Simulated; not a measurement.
# H_i (bond centre, by O) (+1) in a 48-atom cell of LaOF (P4/nmm)

Wanted: the geometry of H_i (bond centre, by O) at charge +1 in LaOF (P4/nmm), and the states that it brings. We take a cell of 48 host atoms with 1 H put in.

Main program and level: unnamed code; plane-wave PAW DFT, r2SCAN; relaxation and single points of a defect supercell at fixed charge in a uniform background.

**1. The starting structure**

The cell holds 49 atoms: 16 La, 16 O, 16 F and 1 H. Cell: a = 8.154 Å, b = 8.154 Å, c = 11.651 Å, α = 90.0°, β = 90.0°, γ = 90.0°. It derives from LaOF (space group P4/nmm). Nearest the centre at fractional (0.375, 0.500, 0.804): H49 at 0.00 Å, La19 at 1.20 Å, O45 at 1.20 Å, O10 at 2.36 Å, O22 at 2.36 Å, F42 at 2.50 Å, La44 at 2.96 Å, La32 at 2.96 Å. The cell carries charge +1.

Structure file:

```xyz
49
Lattice="8.1536 0.0000 0.0000 0.0000 8.1536 0.0000 0.0000 0.0000 11.6508" Properties=species:S:1:pos:R:3 pbc="T T T"
La    2.0384    0.0000    4.1686
La    0.0000    2.0384    1.6568
O     0.0000    0.0000    2.9127
O     2.0384    2.0384    2.9127
F     2.0384    2.0384    0.0000
F     0.0000    0.0000    0.0000
La    2.0384    0.0000    9.9939
La    0.0000    2.0384    7.4822
O     0.0000    0.0000    8.7381
O     2.0384    2.0384    8.7381
F     2.0384    2.0384    5.8254
F     0.0000    0.0000    5.8254
La    2.0384    4.0768    4.1686
La    0.0000    6.1152    1.6568
O     0.0000    4.0768    2.9127
O     2.0384    6.1152    2.9127
F     2.0384    6.1152    0.0000
F     0.0000    4.0768    0.0000
La    2.0384    4.0768    9.9939
La    0.0000    6.1152    7.4822
O     0.0000    4.0768    8.7381
O     2.0384    6.1152    8.7381
F     2.0384    6.1152    5.8254
F     0.0000    4.0768    5.8254
La    6.1152    0.0000    4.1686
La    4.0768    2.0384    1.6568
O     4.0768    0.0000    2.9127
O     6.1152    2.0384    2.9127
F     6.1152    2.0384    0.0000
F     4.0768    0.0000    0.0000
La    6.1152    0.0000    9.9939
La    4.0768    2.0384    7.4822
O     4.0768    0.0000    8.7381
O     6.1152    2.0384    8.7381
F     6.1152    2.0384    5.8254
F     4.0768    0.0000    5.8254
La    6.1152    4.0768    4.1686
La    4.0768    6.1152    1.6568
O     4.0768    4.0768    2.9127
O     6.1152    6.1152    2.9127
F     6.1152    6.1152    0.0000
F     4.0768    4.0768    0.0000
La    6.1152    4.0768    9.9939
La    4.0768    6.1152    7.4822
O     4.0768    4.0768    8.7381
O     6.1152    6.1152    8.7381
F     6.1152    6.1152    5.8254
F     4.0768    4.0768    5.8254
H     3.0576    4.0768    9.3663
```

Known beforehand: the electronic dielectric constant, (3.78, 3.78, 3.33), and the static one, (17.99, 17.99, 12.96), computed on the host (DFPT, PBEsol, on the r2SCAN cell), and a cell off the functional's own equilibrium shifts the ionic part.

The cell's shortest repeat is 8.2 Å.

**2. Geometry, r2SCAN**

Random displacements of about 0.08 Å break the site symmetry at the start, so that the relaxation can reach a distorted minimum if there is one. Forces are taken at the zone centre alone. The cell holds 1 electron fewer than the neutral one, with a uniform background that keeps it neutral on the whole.

Contents of qp1.relax_smeared/input.yaml:

```yaml
crystal:
  lattice:
    - [4.07681041, 0.0, 0.0]
    - [0.0, 4.07681041, 0.0]
    - [0.0, 0.0, 5.82537677]
  atoms:
    - { symbol: La, position: [0.5, 0.0, 0.71558582] }
    - { symbol: La, position: [0.0, 0.5, 0.28441418] }
    - { symbol: O, position: [0.0, 0.0, 0.5] }
    - { symbol: O, position: [0.5, 0.5, 0.5] }
    - { symbol: F, position: [0.5, 0.5, 0.0] }
    - { symbol: F, position: [0.0, 0.0, 0.0] }
  supercell: [2, 2, 2]
  defects: [{ interstitial: { symbol: H, position: [0.375, 0.5, 0.803926] } }]
total_charge: 1
basis:
  ecutwfc: 500
  xc_grid: 2
hamiltonian:
  xc: r2scan
kpoints:
  mp_grid: { grid: [1, 1, 1] }
scf:
  occupations: { method: fermi_dirac, width: 0.01 }
  max_iter: 80
output:
  forces: true
  charged_corrections:
    epsilon: [3.78, 3.78, 3.33]
    static_epsilon: [17.99, 17.99, 12.96]
relax:
  f_tol: 0.01
  max_steps: 80
  random_displacement: { amplitude: 0.08, seed: 7 }
checkpoint:
  write: "../qp1.relax_smeared.run"
  compress: false
  write_wavefunctions: true
  write_every: 100000
```

Run with:

```
$ dft run input.yaml --threads 4 --pin off --max-ram 7536MiB --backend cpu --events-out ev --progress --plain --runs-dir out
```

Numbers of over 12 decimals in the logs are rounded to 6 here.

The program printed:

```text
[... repeated set-up lines and file paths are left out, and long positions are rounded to six places ...]
Engine: dft, x86_64-unknown-linux-gnu
Pseudopotentials: kind: paw
Pseudopotential: La, paw, valence charge 11, recommended cutoff 500 eV (meta_gga), La.paw
Pseudopotential: O, paw, valence charge 6, recommended cutoff 500 eV (meta_gga), O.paw
Pseudopotential: F, paw, valence charge 7, recommended cutoff 500 eV (meta_gga), F.paw
Pseudopotential: H, paw, valence charge 1, recommended cutoff 500 eV (meta_gga), H.paw
Functional definition: r2SCAN
  parameter k0 = 0.174
  parameter k1 = 0.065
  parameter a1 = 4.9479
  exchange = r2scan_x(k0 = k0, k1 = k1, a1 = a1)
  correlation = r2scan_c
Crystal: 49 atoms, lattice volume = 774.560 Å³
Basis set: ecut = 500 eV, 19643 PW (Γ), exchange–correlation on 120×120×180 points (8 copies of the dense FFT grid, shifted against one another)
Bands: 241, of which v1, the nominal top of the filled ones, is band 192 counted from 1 (191 counted from 0)
Symmetry: 1 space group operations
k-points: 1
Non-local potential: La, projectors of the file, l = 0: 3, l = 1: 2, l = 2: 2, l = 3: 3
Non-local potential: O, projectors of the file, l = 0: 2, l = 1: 2, l = 2: 1
Non-local potential: F, projectors of the file, l = 0: 2, l = 1: 2, l = 2: 1
Non-local potential: H, projectors of the file, l = 0: 2, l = 1: 1
PAW form: soft (Blöchl's): semilocal exchange-correlation on the pseudo side does not see the compensation charge
PAW frozen core: La, regenerated for the run's functional (the file was generated under x = pbe(κ = 0.804, μ = 0.219515), c = pbe(β = 0.066725))
PAW frozen core: O, regenerated for the run's functional (the file was generated under x = pbe(κ = 0.804, μ = 0.219515), c = pbe(β = 0.066725))
PAW frozen core: F, regenerated for the run's functional (the file was generated under x = pbe(κ = 0.804, μ = 0.219515), c = pbe(β = 0.066725))
PAW one-centre angular grid: La, 974 points (default); XC on 160 Gauss nodes
PAW one-centre angular grid: O, 302 points (default); XC on 160 Gauss nodes
PAW one-centre angular grid: F, 302 points (default); XC on 160 Gauss nodes
PAW one-centre angular grid: H, 302 points (default); XC on 160 Gauss nodes
Initial density: superposition of atomic densities (neutral atoms scaled as one to the charged cell's electrons: chi_scale 0, normalization atom), corrected by the library's trained network
Initial wavefunctions: pseudopotential atomic-orbital guess
Functional: x = r2scan, c = r2scan; τ floored in thin density (d = 2e-4 eV/Å³)
SCF iter   1: F=—  HF=-122408.524754 eV  |F-HF|=—  |Δ(HF+E_count)|=         —  Δρ=2.90e-2  dr2=8.02e0  dr2_τ=2.17e0  ethr=1.77e-3  ⟨swp⟩=6.0  Hψ=1015  notcnv=0  defer=37
preconditioner: auto → Resta (q_TF=auto, 2.427 Å⁻¹)  ε∞=4.0  [insulator: Δε(μ)=1.624 eV  Ē_g=14.347 eV  σ=0.010 eV  W_gap=1.00  n_scr=188 (ndim 8)  ℏωp=25.0 eV  f_vac=0.075  D(μ)=0.00/eV (n_scr^D=0)  ε∞_Penn≈4.0]
SCF iter   2: F=—  HF=-122408.214943 eV  |F-HF|=—  |Δ(HF+E_count)|=   3.10e-1  Δρ=1.17e-2  dr2=1.13e0  dr2_τ=2.19e-1  ethr=1.77e-3  ⟨swp⟩=5.0  Hψ=485  notcnv=0  defer=44
SCF iter   3: F=—  HF=-122408.032020 eV  |F-HF|=—  |Δ(HF+E_count)|=   1.83e-1  Δρ=5.09e-3  dr2=2.87e-1  dr2_τ=2.21e-2  ethr=2.94e-4  ⟨swp⟩=5.0  Hψ=373  notcnv=0  defer=44
SCF iter   4: F=—  HF=-122407.984018 eV  |F-HF|=—  |Δ(HF+E_count)|=   4.80e-2  Δρ=1.85e-3  dr2=4.75e-2  dr2_τ=4.07e-3  ethr=7.48e-5  ⟨swp⟩=4.0  Hψ=484  notcnv=0  defer=44
SCF iter   5: F=—  HF=-122407.978993 eV  |F-HF|=—  |Δ(HF+E_count)|=   5.03e-3  Δρ=8.64e-4  dr2=7.88e-3  dr2_τ=5.67e-4  ethr=1.24e-5  ⟨swp⟩=3.0  Hψ=367  notcnv=0  defer=44
SCF iter   6: F=—  HF=-122407.978599 eV  |F-HF|=—  |Δ(HF+E_count)|=   3.94e-4  Δρ=4.46e-4  dr2=1.48e-3  dr2_τ=1.81e-4  ethr=2.05e-6  ⟨swp⟩=4.0  Hψ=400  notcnv=0  defer=44
SCF iter   7: F=—  HF=-122407.978438 eV  |F-HF|=—  |Δ(HF+E_count)|=   1.62e-4  Δρ=1.54e-4  dr2=1.57e-4  dr2_τ=1.58e-5  ethr=3.87e-7  ⟨swp⟩=3.0  Hψ=407  notcnv=0  defer=44
SCF iter   8: F=—  HF=-122407.978482 eV  |F-HF|=—  |Δ(HF+E_count)|=   4.49e-5  Δρ=7.61e-5  dr2=4.71e-5  dr2_τ=4.00e-6  ethr=4.08e-8  ⟨swp⟩=3.0  Hψ=558  notcnv=0  defer=44
SCF iter   9: F=—  HF=-122407.978479 eV  |F-HF|=—  |Δ(HF+E_count)|=   3.02e-6  Δρ=2.46e-5  dr2=5.32e-6  dr2_τ=3.71e-7  ethr=1.23e-8  ⟨swp⟩=2.0  Hψ=394  notcnv=0  defer=44
SCF iter  10: F=-122407.978480 eV  HF=-122407.978481 eV  |F-HF|=6.98e-7  |Δ(HF+E_count)|=   1.06e-6  Δρ=1.37e-5  dr2=1.23e-6  dr2_τ=1.43e-7  ethr=6.51e-10  ⟨swp⟩=5.0  Hψ=824  notcnv=0
SCF 1 converged in 10 iterations: F = -122407.978480 eV  dr2 = 1.23e-6
  greatest PAW one-centre occupation: 0.968 electrons in one spin orbital (limit 2), on the La atom at site 43 (counted from 0), in its partial waves of l = 0
relax step   1: F+E_penalty+E_count = -122407.97847982 eV  Δ(F+E_penalty+E_count) = +0.000e0 eV  max|allowed force component| = 4.460e1 eV/Å  Δτ_max = 0.0000 Å  (10 SCF iters, dr2 threshold 2.50e-6 eV, accepted)
[... the SCF cycles and remarks between the steps are left out from here to the last step ...]
relax step   2: F+E_penalty+E_count = -122418.54696113 eV  Δ(F+E_penalty+E_count) = -1.057e1 eV  max|allowed force component| = 1.423e1 eV/Å  Δτ_max = 0.1947 Å  (6 SCF iters, dr2 threshold 1.00e-4 eV, accepted)
relax step   3: F+E_penalty+E_count = -122421.64839976 eV  Δ(F+E_penalty+E_count) = -3.101e0 eV  max|allowed force component| = 6.449e0 eV/Å  Δτ_max = 0.1948 Å  (6 SCF iters, dr2 threshold 1.00e-4 eV, accepted)
relax step   4: F+E_penalty+E_count = -122422.89711515 eV  Δ(F+E_penalty+E_count) = -1.249e0 eV  max|allowed force component| = 2.754e0 eV/Å  Δτ_max = 0.2000 Å  (7 SCF iters, dr2 threshold 1.00e-4 eV, accepted)
relax step   5: F+E_penalty+E_count = -122423.43249130 eV  Δ(F+E_penalty+E_count) = -5.354e-1 eV  max|allowed force component| = 1.337e0 eV/Å  Δτ_max = 0.1970 Å  (6 SCF iters, dr2 threshold 1.00e-4 eV, accepted)
relax step   6: F+E_penalty+E_count = -122423.61978519 eV  Δ(F+E_penalty+E_count) = -1.873e-1 eV  max|allowed force component| = 8.996e-1 eV/Å  Δτ_max = 0.2000 Å  (5 SCF iters, dr2 threshold 1.00e-4 eV, accepted)
relax step   7: F+E_penalty+E_count = -122423.76387866 eV  Δ(F+E_penalty+E_count) = -1.441e-1 eV  max|allowed force component| = 6.928e-1 eV/Å  Δτ_max = 0.2000 Å  (5 SCF iters, dr2 threshold 1.00e-4 eV, accepted)
relax step   8: F+E_penalty+E_count = -122423.90489806 eV  Δ(F+E_penalty+E_count) = -1.410e-1 eV  max|allowed force component| = 6.692e-1 eV/Å  Δτ_max = 0.2000 Å  (5 SCF iters, dr2 threshold 1.00e-4 eV, accepted)
relax step   9: F+E_penalty+E_count = -122423.96851449 eV  Δ(F+E_penalty+E_count) = -6.362e-2 eV  max|allowed force component| = 8.714e-1 eV/Å  Δτ_max = 0.1642 Å  (5 SCF iters, dr2 threshold 1.00e-4 eV, accepted)
relax step  10: F+E_penalty+E_count = -122424.00546238 eV  Δ(F+E_penalty+E_count) = -3.695e-2 eV  max|allowed force component| = 6.441e-1 eV/Å  Δτ_max = 0.1111 Å  (6 SCF iters, dr2 threshold 1.00e-4 eV, accepted)
relax step  11: F+E_penalty+E_count = -122424.01383671 eV  Δ(F+E_penalty+E_count) = -8.374e-3 eV  max|allowed force component| = 4.025e-2 eV/Å  Δτ_max = 0.0161 Å  (4 SCF iters, dr2 threshold 1.00e-4 eV, accepted)
relax step  12: F+E_penalty+E_count = -122424.01384009 eV  Δ(F+E_penalty+E_count) = -3.381e-6 eV  max|allowed force component| = 4.062e-2 eV/Å  Δτ_max = 0.0000 Å  (4 SCF iters, accepted)
relax step  13: F+E_penalty+E_count = -122424.01426197 eV  Δ(F+E_penalty+E_count) = -4.219e-4 eV  max|allowed force component| = 9.251e-3 eV/Å  Δτ_max = 0.0090 Å  (6 SCF iters, dr2 threshold 1.03e-7 eV, accepted)
iter 1 solved again at ethr=4.95e-12 eV; its pass at ethr=3.10e-3 eV (dr2=1.90e-8 eV) is discarded
SCF iter   1: F=—  HF=-122424.014262 eV  |F-HF|=—  |Δ(HF+E_count)|=         —  Δρ=1.69e-6  dr2=1.90e-8  dr2_τ=2.50e-9  ethr=4.95e-12  ⟨swp⟩=1.0  Hψ=672  notcnv=0  defer=41
SCF iter   2: F=-122424.014262 eV  HF=-122424.014262 eV  |F-HF|=1.47e-9  |Δ(HF+E_count)|=  3.78e-10  Δρ=6.96e-7  dr2=4.28e-9  dr2_τ=5.97e-10  ethr=4.95e-12  ⟨swp⟩=4.0  Hψ=758  notcnv=0
SCF 14 converged in 2 iterations: F = -122424.014262 eV  dr2 = 4.28e-9
relax step  14: F+E_penalty+E_count = -122424.01426197 eV  Δ(F+E_penalty+E_count) = -6.869e-9 eV  max|allowed force component| = 9.251e-3 eV/Å  Δτ_max = 0.0000 Å  (2 SCF iters, accepted)
NSCF: frozen V_eff on 1 k-points
the band table was solved once a step of the walk had ended and its energy, with any forces and stress, was formed, with the checks that follow a solve (1281 applications of the Hamiltonian). They found nothing against the state; [...]
iter 1 solved again at ethr=1.11e-12 eV; its pass at ethr=3.10e-3 eV (dr2=4.28e-9 eV) is discarded
SCF iter   1: F=—  HF=-122424.014262 eV  |F-HF|=—  |Δ(HF+E_count)|=         —  Δρ=6.96e-7  dr2=4.28e-9  dr2_τ=5.96e-10  ethr=1.11e-12  ⟨swp⟩=2.0  Hψ=799  notcnv=0
SCF iter   2: F=-122424.014262 eV  HF=-122424.014262 eV  |F-HF|=8.44e-10  |Δ(HF+E_count)|=   1.19e-9  Δρ=4.28e-7  dr2=1.91e-9  dr2_τ=8.28e-11  ethr=1.11e-12  ⟨swp⟩=3.0  Hψ=607  notcnv=0
SCF 15 converged in 2 iterations: F = -122424.014262 eV  dr2 = 1.91e-9
NSCF: frozen V_eff on 1 k-points
the band table was solved once a step of the walk had ended and its energy, with any forces and stress, was formed, with the checks that follow a solve (978 applications of the Hamiltonian). They found nothing against the state; [...]
SCF converged after 2 iterations
Free energy (F): -122424.014262 eV
Harris-Foulkes:  -122424.014262 eV  (|F-HF|=8.44e-10)
Internal energy: -122424.014262 eV  (E = F + TS)
E sigma→0 (E₀):  -122424.014262 eV
Fermi energy:    10.224540 eV
--- Per-component energies (eV) ---
  E_band       = -1025.606914
  E_kinetic    = 9253.665265
  E_local      = -19837.282390  (includes V_loc(G=0)·N_el)
  E_nonlocal   = 3439.178781
  E_hartree    = 7310.954169
  E_xc         = -4589.611237
  E_vxc        = -6162.925294  (∫ρ·V_xc dr)
  E_paw        = -92818.714650  (= ΣΔE_a)
  E_vpaw       = -2718.882798  (= ΣTr[D̂ρ^β])
  E_aug_tail   = 0.031156  (compensation charges beyond the density's cutoff)
  E_vtau       = 378.700128  (kinetic-family band-sum trace: ∫τ·v_τ [+ j·A + Jᵃ·Aᵃ] dr)
  E_ewald      = -25182.318237
  E_core_change = 0.082879  (= ΣΔE_core)
  E_smearing   = -0.000000  (= −TS)
  E_closure    = 0.000000  (closes the sum)
  E_deformation_potential = 18.285735  (in the stress; not in F)
  Σ components = -122424.014262   (vs F -122424.014262, Δ=0.00e0)
--- Forces (eV/Å), atoms counted from 1 ---
  atom   1  La    -0.00159278    -0.00131546     0.00687003
  atom   2  La    -0.00136280     0.00125349    -0.00159502
  [... 7 atoms left out ...]
  atom  10  O     -0.00002681    -0.00230210     0.00285500
  [... 8 atoms left out ...]
  atom  19  La    -0.00582174     0.00174136    -0.00579697
  [... 1 atom left out ...]
  atom  21  O      0.00062739    -0.00134896     0.00444426
  atom  22  O      0.00005151     0.00076660     0.00424606
  [... 9 atoms left out ...]
  atom  32  La     0.00235719     0.00318944     0.00333127
  [... 9 atoms left out ...]
  atom  42  F     -0.00132405    -0.00027356    -0.00098514
  atom  43  La     0.00508264     0.00371844    -0.00787437
  atom  44  La     0.00161765    -0.00199656    -0.00388589
  atom  45  O     -0.00074438     0.00319217     0.00784286
  [... 3 atoms left out ...]
  atom  49  H      0.00114915    -0.00347773     0.00238735
  max |Σ_I F_I| component: 1.20e-2 eV/Å
--- Charged-cell corrections in eV (Makov–Payne, q = +1.000 e, ε = [17.990, 17.990, 12.960]) ---
  F (periodic)     = -122424.014262  (uncorrected; the corrections below are reported, never added to it)
  E_corr1          = +0.123588  (monopole, q²α_M/2ε̄L, of the cell on which ε is isotropic)
  F Makov-Payne    = -122423.890674  (F + E_corr1; no measured alignment; for a localised charge, not one spread in a band: unchecked)
  no potential alignment in this run, which stands beside a crystal: run the host's input off dft write-host-input, and read the two finished runs by dft place-levels (neither reads a slab, a wire or a sheet, whose cell leaves a vacuum)
--- Band table (eV) ---
  k-point 0: bands = ["-22.9754", "-22.8777", "-22.8539", "-22.7775", [... 233 left out ...] "13.7941", "13.8040", "13.8119", "13.8163"]
--- Relaxed structure (14 steps of the walk, 14 accepted, 0 SCFs on fresh bases) ---
  F+E_penalty+E_count = -122424.01426197 eV   max|allowed force component| = 9.251e-3 eV/Å
  atoms:
    - { symbol: La, position: [0.247690, -0.000293, 0.355704] }
    - { symbol: La, position: [-0.001757, 0.249766, 0.143210] }
    [... 7 atoms left out ...]
    - { symbol: O, position: [0.253902, 0.255456, 0.749691] }
    [... 8 atoms left out ...]
    - { symbol: La, position: [0.232443, 0.507514, 0.864080] }
    [... 1 atom left out ...]
    - { symbol: O, position: [-0.001767, 0.502964, 0.752466] }
    - { symbol: O, position: [0.251076, 0.747959, 0.749533] }
    [... 9 atoms left out ...]
    - { symbol: La, position: [0.498255, 0.235313, 0.629301] }
    [... 9 atoms left out ...]
    - { symbol: F, position: [0.498263, 0.498927, -0.004419] }
    - { symbol: La, position: [0.764003, 0.507437, 0.864085] }
    - { symbol: La, position: [0.498240, 0.753807, 0.639427] }
    - { symbol: O, position: [0.498237, 0.491800, 0.757846] }
    [... 3 atoms left out ...]
    - { symbol: H, position: [0.498120, 0.394258, 0.804882] }
```

The job ended after 3.2 min (4 threads of AMD EPYC 7R43, shared host; peak memory 1.3 GiB).

Step by step:

```
step  energy less that of the first step (eV)  largest force component (eV/Å)
   1                                   0.0000                         44.6042
   2                                 -10.5685                         14.2294
   3                                 -13.6699                          6.4492
   4                                 -14.9186                          2.7540
   5                                 -15.4540                          1.3366
   6                                 -15.6413                          0.8996
   7                                 -15.7854                          0.6928
   8                                 -15.9264                          0.6692
   9                                 -15.9900                          0.8714
  10                                 -16.0270                          0.6441
  11                                 -16.0354                          0.0403
  12                                 -16.0354                          0.0406
  13                                 -16.0358                          0.0093
  14                                 -16.0358                          0.0093
```

The atoms that moved most (Å, from the sites as typed, ahead of the random displacement, the mean shift of all atoms taken out):

```
atom      dx      dy      dz  length
 H49   0.997  -0.851   0.016   1.311
La19  -0.150   0.072   0.078   0.183
La32  -0.021  -0.109  -0.146   0.183
La43   0.108   0.071   0.078   0.151
 O45  -0.021  -0.056   0.096   0.113
 O34  -0.067   0.055   0.001   0.087
 F48  -0.020  -0.003   0.067   0.070
 O33  -0.021   0.007  -0.063   0.067
```

The largest force component ends at 0.0093 eV/Å, within the tolerance of 0.01 eV/Å. The energy fell by 16.04 eV, counted from the randomly displaced start.

Neighbours of H49 at the end:

```
atom  distance (Å)
 O45         0.966
 O10         2.379
 F42         2.380
 O34         2.381
La32         2.422
La19         2.454
La43         2.455
  F5         3.266
 F29         3.267
 O33         3.295
```

(Part 1 of 2 ends here.)

[Logs are printed without paths, hosts, clocks, repeated set-up lines and the standing remarks that a program may print on its own settings, such as how far it seeks lower states.]

[Hosts, paths, dates, database ids (printed as entryN), source tags and the programs' standing remarks are cut or masked in the printed files.]

[A defect's name tells the site on which it was built; relaxed atoms can leave that site.]

[For some hosts the program warned that the k-mesh of the response run may be too coarse for force constants and the static dielectric constant; such warnings are not shown here.]
